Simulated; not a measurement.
## Optical spectrum of PbO2 (model structure), level by level

How far do the settings move the optical read-outs of PbO2 (model structure)? The cell was made here by substitution or stacking, whether or not such a phase is known.

Method: DFT, PBE, plane-wave PAW, default files, scalar-relativistic, independent-particle optical response without local fields.

### 1. The structure

The cell holds 3 atoms: 1 Pb and 2 O. Cell: a = 3.309 Å, b = 3.309 Å, c = 27.956 Å, α = 90.0°, β = 90.0°, γ = 60.0°. All Sn replaced by Pb in a single layer of SnO2. Vacuum lies along c. The height across the vacuum is the one that the program set for its solve, not the one typed.

### 2. Relaxation

Spectra hang on bond lengths, so the cell is first brought to its minimum.

This step: DFT, PBE, plane-wave PAW, default files, scalar-relativistic, relaxation.

Contents of input.yaml:

```yaml
crystal:
  lattice:
    - [3.30937203, 0.0, 0.0]
    - [1.65468602, 2.86600025, 0.0]
    - [0.0, 0.0, 18.03074667]
  atoms:
    - { symbol: Pb, position: [0.33333333, 0.33333333, 0.5] }
    - { symbol: O, position: [0.0, 0.0, 0.44237743] }
    - { symbol: O, position: [0.66666667, 0.66666667, 0.55762257] }
  periodic: [true, true, false]
kpoints:
  mp_grid: { grid: [9, 9, 1] }
scf:
  occupations: { method: fermi_dirac, width: 0.05 }
hamiltonian:
  xc: pbe
  pseudopotentials: { kind: paw }
output:
  forces: true
  stress: true
relax:
  f_tol: 0.02
  max_steps: 50
  cell: {}
```

Command:

```bash
$ dft run input.yaml --threads 4 --pin off --max-ram 8192MiB --backend cpu --events-out ev --progress --plain --runs-dir out
```

Numbers of over 12 decimals in the logs are rounded to 6 here.

Output:

```text
[...]
F+E_penalty+E_count = -13038.43638693 eV   max|allowed force component| = 4.333e-4 eV/Å   (the final SCF, on the basis selected at the relaxed cell)
  cell:  # Å, volume = 282.0617 Å³
    - [3.413264, -2.9773757958471755e-9, 0]
    - [1.706632, 2.955973, 0]
    - [0, 0, 27.955912]
  atoms:
    - { symbol: Pb, position: [0.333333, 0.333333, 0.322485] }
    - { symbol: O, position: [0, 0, 0.284500] }
    - { symbol: O, position: [0.666667, 0.666667, 0.360471] }
[key lines of the parts left out:]
SCF converged after 5 iterations
Free energy (F): -13038.436387 eV
Fermi energy:    -7.360127 eV
P = ½ c Tr σ = 0.0257 N/m
```

The job ended after 8.5 s (4 threads of Intel Xeon Platinum 8488C (Sapphire Rapids), shared host; peak memory 0.6 GiB).

With the open boundary the program solves in a cell lengthened to 28.0 Å along the normal; volumes below are of that cell.

Relaxation path:

| step | energy less that of the first step (eV) | largest force component (eV/Å) | volume (Å³) |
| --- | --- | --- | --- |
| 1 | 0.0000 | 0.8318 | 265.15 |
| 2 | -0.1234 | 0.0344 | 279.37 |
| 3 | -0.1233 | 0.0231 | 281.22 |
| 4 | -0.1234 | 0.0027 | 281.12 |
| 5* | -0.1357 | 0.0016 | 281.12 |
| 6 | -0.1354 | 0.0004 | 282.06 |
| 7* | -0.1359 | 0.0004 | 282.06 |

Relaxation steps marked * repeat the geometry before them on a plane-wave basis chosen anew for their cell, so energy and pressure can jump there.

Forces are held to the 12 operations that the run works with; a distortion that breaks them can't arise in this run.

| cell as run | before | after | change |
| --- | --- | --- | --- |
| a (Å) | 3.309 | 3.413 | +3.1 % |
| b (Å) | 3.309 | 3.413 | +3.1 % |

The atoms that moved most (Å, along periodic axes as changes of fractional coordinates times the final cell, across vacuum about the mean position):

| atom | dx | dy | dz | length |
| --- | --- | --- | --- | --- |
| O3 | 0.000 | 0.000 | 0.023 | 0.023 |
| O2 | 0.000 | 0.000 | -0.023 | 0.023 |

The relaxed structure:

```
Pb O
1.0
     3.41326    0.00000    0.00000
     1.70663    2.95597    0.00000
     0.00000    0.00000   27.95591
Pb O
1 2
Cartesian
  1.7066 0.9853 9.0154
  0.0000 0.0000 7.9534
  3.4133 1.9706 10.0773
```

The relaxation ends with a largest force component of 4.3e-4 eV/Å.

### 3. Spectrum

The spectrum is a sum over vertical transitions between filled and empty bands at the fixed density, so many empty bands are needed.

This step: DFT, PBE, plane-wave PAW, default files, scalar-relativistic, independent-particle optical response without local fields.

Contents of input.yaml:

```yaml
crystal:
  lattice:
    - [3.4132639558, -3.0e-09, 0.0]
    - [1.7066319805, 2.9559732941, 0.0]
    - [0.0, 0.0, 17.12]
  atoms:
    - { symbol: Pb, position: [0.3333333333, 0.3333333333, 0.5] }
    - { symbol: O, position: [0.0, 0.0, 0.4379714786] }
    - { symbol: O, position: [0.6666666667, 0.6666666667, 0.5620285214] }
kpoints:
  mp_grid: { grid: [9, 9, 1] }
scf:
  occupations: { method: fixed }
hamiltonian:
  xc: pbe
  pseudopotentials: { kind: paw }
output:
  optics:
    e_range: [0, 10]
    de: 0.05
    sigma: 0.1
    nscf_kmesh: { grid: [18, 18, 1] }
    bands: { spectra_wanted_up_to: 10 }
```

Output:

```text
[...]
Crystal: 3 atoms, lattice volume = 172.733 Å³
Basis set: ecut = 420 eV, 3381 PW (Γ)
Bands: 17, of which v1, the nominal top of the filled ones, is band 13 counted from 1 (12 counted from 0)
[...]
k-points: 12 of 81
[...]
SCF 1 converged in 9 iterations: F = -13038.436450 eV  dr2 = 1.36e-12
[...]
SCF converged after 9 iterations
Free energy (F): -13038.436450 eV
[...]
Fermi energy:    -4.210706 eV
[...]
(head of the table of spectra)
# eps_inf(xx yy zz) = 2.603700 2.603700 2.090568
# eps_inf_bands = all
# eps_inf_summed_bands(xx yy zz) = 2.495630 2.495630 1.973104
# eps_inf_completed(xx yy zz) = 2.603700 2.603700 2.090568
# k_sum = mesh_cells
# eps2_relative_error = 0.0011
# eps_inf_relative_error = 0.0041
# f_sum_n_eff(xx yy zz) = 9.300614 9.300614 8.586458 of n_electrons = 26.000000
# f_sum_n_eff_momentum_only(xx yy zz) = 8.296085 8.296085 7.400180
# n_bands = 27
# n_bands_set_by = photon_energy
# valid_up_to_ev = 14.550407
# evaluated_top_ev = 36.050000
# all_electron_strengths = true
# band_completion = completed
# lanczos_steps = 11
# wanted_up_to_ev = 10.000000
# change_inside_cells = 0.0012 (estimated)
```

Elapsed: 8.6 s, on 4 threads; peak memory 0.79 GiB.

This step gave:

| Quantity | Value |
| --- | --- |
| static polarisability along x | 2.185 Å |
| onset (0.5 % absorbance, or the direct gap if higher) | 2.132 eV |
| strongest absorbance peak | 6.833 eV |
| peak absorbance | 20.78 % |
| least direct gap on the mesh | 1.626 eV |
| bands summed | 27 |
| spectra valid up to | 14.55 eV |
| program's estimate of the k-sum error in Im epsilon | 0.11 % |
| electrons in the f-sum | 9.301 |

The absorbance of the free sheet, E ∥ x or y has structure finer than the step of the table below, so its rows give means over 0.25 eV, whole bins alone (the curve runs from 0 to 10 eV). Peaks (eV: height): 5.750: 13.3, 6.850: 20.7.

The absorbance of the free sheet, E ∥ x or y by photon energy; means over each step:

| photon energy (eV) | absorbance of the free sheet, E ∥ x or y (%) |
| --- | --- |
| 1.25 | 0 |
| 1.50 | 0.0108 |
| 1.75 | 0.172 |
| 2.00 | 0.379 |
| 2.25 | 0.755 |
| 2.50 | 3.18 |
| 2.75 | 4.08 |
| 3.00 | 4.11 |
| 3.25 | 4.25 |
| 3.50 | 3.88 |
| 3.75 | 3.50 |
| 4.00 | 3.54 |
| 4.25 | 4.12 |
| 4.50 | 4.15 |
| 4.75 | 4.03 |
| 5.00 | 4.37 |
| 5.25 | 5.16 |
| 5.50 | 8.04 |
| 5.75 | 12.4 |
| 6.00 | 9.98 |
| 6.25 | 8.86 |
| 6.50 | 9.96 |
| 6.75 | 17.6 |
| 7.00 | 14.1 |
| 7.25 | 7.40 |
| 7.50 | 4.87 |
| 7.75 | 3.56 |
| 8.00 | 3.00 |
| 8.25 | 3.99 |
| 8.50 | 2.94 |
| 8.75 | 2.72 |
| 9.00 | 2.93 |
| 9.25 | 2.98 |
| 9.50 | 2.32 |
| 9.75 | 3.15 |

### 4. Spin-orbit coupling

Spin-orbit coupling splits p, d and f bands, most on heavy atoms, and doubles the states to solve for.

This step: DFT, PBE, plane-wave PAW, default files, with spin-orbit coupling, independent-particle optical response without local fields.

Changes to input.yaml since step 3:

```diff
@@ -15,3 +15,6 @@
   xc: pbe
-  pseudopotentials: { kind: paw }
+  pseudopotentials: { kind: paw_fr }
+magnetization:
+  noncollinear: true
+  spin_orbit: true
 output:
```

Output:

```text
[...]
Crystal: 3 atoms, lattice volume = 172.733 Å³
Basis set: ecut = 420 eV, 3381 PW (Γ)
Bands: 34, of which v1, the nominal top of the filled ones, is band 26 counted from 1 (25 counted from 0)
[...]
k-points: 12 of 81
[...]
SCF 1 converged in 10 iterations: F = -13076.903448 eV  dr2 = 7.86e-12
[...]
SCF converged after 10 iterations
Magnetization: |M| = 0.0000 μB,  M = (+0.0000, +0.0000, +0.0000) μB
[...]
Free energy (F): -13076.903448 eV
[...]
Fermi energy:    -4.221376 eV
[...]
(head of the table of spectra)
# eps_inf(xx yy zz) = 2.605841 2.605841 2.089159
# eps_inf_bands = all
# eps_inf_summed_bands(xx yy zz) = 2.492366 2.492366 1.965035
# eps_inf_completed(xx yy zz) = 2.605841 2.605841 2.089159
# k_sum = mesh_cells
# eps2_relative_error = 0.0010
# eps_inf_relative_error = 0.0040
# f_sum_n_eff(xx yy zz) = 9.045511 9.045511 8.285205 of n_electrons = 26.000000
# f_sum_n_eff_momentum_only(xx yy zz) = 8.140262 8.140262 7.172789
# n_bands = 52
# n_bands_set_by = photon_energy
# valid_up_to_ev = 13.826114
# evaluated_top_ev = 35.550000
# all_electron_strengths = true
# band_completion = completed
# lanczos_steps = 12
# wanted_up_to_ev = 10.000000
# change_inside_cells = 0.0013 (estimated)
```

Run time: 56 s. Hardware: 4 threads; peak memory 1.4 GiB.

This step gave:

```
static polarisability along x                         : 2.188 Å
onset (0.5 % absorbance, or the direct gap if higher) : 2.137 eV
strongest absorbance peak                             : 6.596 eV
peak absorbance                                       : 20.01 %
least direct gap on the mesh                          : 1.589 eV
bands summed                                          : 52
spectra valid up to                                   : 13.83 eV
program's estimate of the k-sum error in Im epsilon   : 0.1 %
electrons in the f-sum                                : 9.046
```

The absorbance of the free sheet has structure finer than the step of the table below, so its rows give means over 0.5 eV, whole bins alone (the curve runs from 0 to 10 eV). Peaks (eV: height): base run 5.75: 13.3, 6.85: 20.7; spin-orbit coupling 5.80: 13.2, 6.60: 20.0, 9.75: 6.24.

The runs together. Absorbance of the free sheet against photon energy; means over each step:

| photon energy (eV) | base run (%) | spin-orbit coupling (%) |
| --- | --- | --- |
| 1.0 | 0 | 0 |
| 1.5 | 0.0332 | 0.0303 |
| 2.0 | 0.388 | 0.387 |
| 2.5 | 2.85 | 2.52 |
| 3.0 | 4.13 | 4.12 |
| 3.5 | 3.89 | 3.92 |
| 4.0 | 3.61 | 3.57 |
| 4.5 | 4.16 | 4.19 |
| 5.0 | 4.42 | 4.55 |
| 5.5 | 8.41 | 9.05 |
| 6.0 | 10.4 | 11.1 |
| 6.5 | 11.0 | 15.5 |
| 7.0 | 14.1 | 11.0 |
| 7.5 | 5.01 | 3.34 |
| 8.0 | 3.21 | 2.38 |
| 8.5 | 3.22 | 3.18 |
| 9.0 | 3.04 | 3.46 |
| 9.5 | 2.53 | 3.43 |

The static polarisability hardly moves (2.185 to 2.188 Å), the least direct gap goes from 1.63 to 1.59 eV, the onset goes from 2.13 to 2.14 eV and the strongest peak goes from 6.83 to 6.60 eV, at 6.6 times the base run's time.

### 5. Uniaxial strain, x +2.0 %

How does the response follow a deformation of the cell?

This step: DFT, PBE, plane-wave PAW, default files, scalar-relativistic, independent-particle optical response without local fields.

Contents of input.yaml:

```yaml
crystal:
  lattice:
    - [3.481529235, -3.0e-09, 0.0]
    - [1.7407646201, 2.9559732941, 0.0]
    - [0.0, 0.0, 17.12]
  atoms:
    - { symbol: Pb, position: [0.3333333333, 0.3333333333, 0.5] }
    - { symbol: O, position: [0.0, 0.0, 0.4379714786] }
    - { symbol: O, position: [0.6666666667, 0.6666666667, 0.5620285214] }
kpoints:
  mp_grid: { grid: [9, 9, 1] }
scf:
  occupations: { method: fixed }
hamiltonian:
  xc: pbe
  pseudopotentials: { kind: paw }
output:
  optics:
    e_range: [0, 10]
    de: 0.05
    sigma: 0.1
    nscf_kmesh: { grid: [16, 16, 1] }
    bands: { spectra_wanted_up_to: 10 }
```

Output:

```text
[...]
Crystal: 3 atoms, lattice volume = 176.187 Å³
Basis set: ecut = 420 eV, 3433 PW (Γ)
Bands: 17, of which v1, the nominal top of the filled ones, is band 13 counted from 1 (12 counted from 0)
[...]
k-points: 25 of 81
[...]
SCF 1 converged in 9 iterations: F = -13038.424186 eV  dr2 = 5.79e-13
[...]
SCF converged after 9 iterations
Free energy (F): -13038.424186 eV
[...]
Fermi energy:    -4.241026 eV
[...]
(head of the table of spectra)
# eps_inf(xx yy zz) = 2.675908 2.688157 2.128958
# eps_inf_bands = all
# eps_inf_summed_bands(xx yy zz) = 2.568849 2.580800 2.012254
# eps_inf_completed(xx yy zz) = 2.675908 2.688157 2.128958
# k_sum = mesh_cells
# eps2_relative_error = 0.0014
# eps_inf_relative_error = 0.0042
# f_sum_n_eff(xx yy zz) = 9.234411 9.225988 8.516820 of n_electrons = 26.000000
# f_sum_n_eff_momentum_only(xx yy zz) = 8.260225 8.279608 7.357108
# n_bands = 27
# n_bands_set_by = photon_energy
# valid_up_to_ev = 14.389995
# evaluated_top_ev = 35.850000
# all_electron_strengths = true
# band_completion = completed
# lanczos_steps = 11
# wanted_up_to_ev = 10.000000
# change_inside_cells = 0.0015 (estimated)
```

The job ended after 15 s (4 threads; peak memory 0.99 GiB; 54 s of CPU time).

Read-outs, printed or worked out from the files:

* static polarisability along x: 2.283 Å
* onset (0.5 % absorbance, or the direct gap if higher): 1.962 eV
* strongest absorbance peak: 6.761 eV
* peak absorbance: 17.52 %
* least direct gap on the mesh: 1.532 eV
* bands summed: 27
* spectra valid up to: 14.39 eV
* program's estimate of the k-sum error in Im epsilon: 0.14 %
* electrons in the f-sum: 9.234

The atoms keep their fractional positions in the strained cell; they aren't relaxed.

The static polarisability goes from 2.18 to 2.28 Å, the least direct gap goes from 1.63 to 1.53 eV, the onset goes from 2.13 to 1.96 eV and the strongest peak goes from 6.83 to 6.76 eV, at 1.7 times the base run's time.

### 6. One more variant

In this try the input is made faulty on purpose, to show what that does.

Changes to input.yaml since step 5:

```diff
@@ -2,4 +2,4 @@
   lattice:
-    - [3.481529235, -3.0e-09, 0.0]
-    - [1.7407646201, 2.9559732941, 0.0]
+    - [3.4132639558, -3.0e-09, 0.0]
+    - [1.7066319805, 2.9559732941, 0.0]
     - [0.0, 0.0, 17.12]
@@ -13,2 +13,4 @@
   occupations: { method: fixed }
+  max_iter: 3
+  convergence: { accept_max_iter: true }
 hamiltonian:
@@ -21,3 +23,3 @@
     sigma: 0.1
-    nscf_kmesh: { grid: [16, 16, 1] }
+    nscf_kmesh: { grid: [18, 18, 1] }
     bands: { spectra_wanted_up_to: 10 }
```

Output:

```text
Warning: scf.convergence.dr2_threshold = 1e-7 eV is looser than 1e-11 eV, the default for `output.optics` on PAW and all-electron files, and scf.convergence.accept_max_iter lets an SCF close with it unmet: empty levels that such a close leaves unsettled move lines of the spectra; remove scf.convergence.accept_max_iter, and set scf.convergence.dr2_threshold to the tightest value that every SCF of the run reaches
settings of this run that can trade accuracy for cost: scf.convergence.accept_max_iter: true. Do not mix this run's numbers with those of runs without the same settings; the input reference describes each key
Engine: dft, x86_64-unknown-linux-gnu
Pseudopotentials: kind: paw
Pseudopotential: Pb, paw, valence charge 14, recommended cutoff 420 eV (normal), Pb.paw
Pseudopotential: O, paw, valence charge 6, recommended cutoff 420 eV (normal), O.paw
Functional definition: PBE
  parameter kappa = 0.804
  parameter beta = 0.066725
  exchange = pbe_x(kappa = kappa, mu = beta*pi^2/3)
  correlation = pbe_c(beta = beta)
Crystal: 3 atoms, lattice volume = 172.733 Å³
Basis set: ecut = 420 eV, 3381 PW (Γ)
Bands: 17, of which v1, the nominal top of the filled ones, is band 13 counted from 1 (12 counted from 0)
Symmetry: 12 space group operations
Space group: P-3m1 (ITA 164), of the structure as read, at distance tolerance 5.6e-5 Å
k-points: 12 of 81
Non-local potential: Pb, projectors of the file, l = 0: 2, l = 1: 2, l = 2: 2, l = 3: 2
Non-local potential: O, projectors of the file, l = 0: 2, l = 1: 2, l = 2: 1
PAW form: soft (Blöchl's): semilocal exchange-correlation on the pseudo side does not see the compensation charge
PAW one-centre angular grid: Pb, 590 points (default); XC on 64 Gauss nodes
PAW one-centre angular grid: O, 110 points (default); XC on 64 Gauss nodes
Initial density: superposition of atomic densities (neutral atoms: chi_scale 0, normalization atom), corrected by the library's trained network
Initial wavefunctions: pseudopotential atomic-orbital guess
Functional: x = pbe(κ = 0.804, μ = 0.219515), c = pbe(β = 0.066725)
SCF iter   1: F=—  HF=-13038.435552 eV  |F-HF|=—  |Δ(HF+E_count)|=         —  Δρ=1.62e-3  dr2=3.64e-3  ethr=1.77e-3  ⟨swp⟩=9.3  Hψ=2993  notcnv=0
preconditioner: auto → none  [insulator: Δε(μ)=1.278 eV  Ē_g=16.239 eV  n_scr=10 (ndim 8)  ℏωp=14.4 eV  f_vac=0.717  ε∞_Penn≈1.8]
SCF iter   2: F=—  HF=-13038.436119 eV  |F-HF|=—  |Δ(HF+E_count)|=   5.67e-4  Δρ=9.88e-4  dr2=9.24e-4  ethr=1.40e-5  ⟨swp⟩=5.4  Hψ=1404  notcnv=0
SCF iter   3: F=-13038.436387 eV  HF=-13038.436229 eV  |F-HF|=1.58e-4  |Δ(HF+E_count)|=   1.09e-4  Δρ=4.22e-4  dr2=1.79e-4  ethr=3.55e-6  ⟨swp⟩=4.3  Hψ=1178  notcnv=0
stopped at the declared iteration budget: scf.max_iter = 3 spent with dr2 = 1.8e-4 eV against the standard gate 1.0e-7 eV (scf.convergence.accept_max_iter; the run is reported unconverged — every observable carries the unconverged density's error)
SCF 1 stopped at its iteration budget after 3 iterations (unconverged): F = -13038.436387 eV  dr2 = 1.79e-4
  greatest PAW one-centre occupation: 0.987 electrons in one spin orbital (limit 2), on the Pb atom at site 0 (counted from 0), in its partial waves of l = 2
NSCF: frozen V_eff on 37 k-points
NSCF: frozen V_eff on 1 k-points
[...]
output.optics: what the bands over the 27 summed would add to eps1, eps2 and the energy-loss function is held between a lower and an upper bound (11 Lanczos steps). eps1, eps2 and their loss function (loss_summed_bands) are given on every row as the summed bands alone make them. Along an axis, on a row where the two bounds hold the loss function to about 1 % of the greater of itself and 0.5 % of |1/eps|, its cell (loss_completed) is given, with the completed eps1 and eps2 that it is formed of (a cell that is left empty reads nan in the table and null in the record). The two bounds hold it so along every axis on all 201 rows up to 10.000 eV. [rest of the remark cut]
SCF stopped at the declared iteration budget after 3 iterations (unconverged)
Free energy (F): -13038.436387 eV
Harris-Foulkes:  -13038.436229 eV  (|F-HF|=1.58e-4)
Internal energy: -13038.436387 eV  (E = F + TS)
E sigma→0 (E₀):  -13038.436387 eV
Fermi energy:    -4.217290 eV
--- Per-component energies (eV) ---
  E_band       = -348.754055
  E_kinetic    = 637.265568
  E_local      = -13310.128513  (includes V_loc(G=0)·N_el)
  E_nonlocal   = 451.070978
  E_hartree    = 6305.010682
  E_xc         = -363.152353
  E_vxc        = -314.669661  (∫ρ·V_xc dr)
  E_paw        = -10731.670707  (= ΣΔE_a)
  E_vpaw       = -422.036803  (= ΣTr[D̂ρ^β])
  E_aug_tail   = 0.004708  (compensation charges beyond the density's cutoff)
  E_ewald      = 3973.163250
  E_smearing   = -0.000000  (= −TS)
  E_closure    = 0.000000  (closes the sum)
  Σ components = -13038.436387   (vs F -13038.436387, Δ=0.00e0)
--- Band table (eV; the first three rows and the last of 12) ---
  k-point 0: bands = [... 9 lower, -5.3649, -4.7431, -4.5541, -4.5541, -2.9317, 0.9547, 3.4670, 3.7298]
  k-point 1: bands = [... 9 lower, -5.5396, -4.9252, -4.5413, -4.5274, -2.5219, 1.3489, 3.5968, 3.9501]
  k-point 2: bands = [... 9 lower, -5.9580, -5.1530, -4.4690, -4.4621, -1.7426, 2.0968, 3.7789, 4.6011]
  k-point 11: bands = [... 9 lower, -7.1224, -6.4124, -4.2988, -4.2988, -0.4466, 4.6347, 4.9655, 4.9655]
settings of this run that can trade accuracy for cost: scf.convergence.accept_max_iter: true. Do not mix this run's numbers with those of runs without the same settings; the input reference describes each key
```

Wall time 9.1 s (4 threads); peak memory 0.78 GiB.

The column dr2 measures how far the density is from self-consistency, as an energy; F and HF (Harris–Foulkes) agree once it is small.

The run stopped without converging, so none of its numbers is a property of the system.

The fault put into the input: a ground state stopped after two or three iterations (scf.convergence = {"accept_max_iter": true}).

The base run's input doesn't have this fault.

(Continued in part 2 of 2.)

[Logs are printed without paths, hosts, clocks, repeated set-up lines and the standing remarks that a program may print on its own settings, such as how far it seeks lower states.]

[Hosts, paths, dates, database ids (printed as entryN), source tags and the programs' standing remarks are cut or masked in the printed files.]
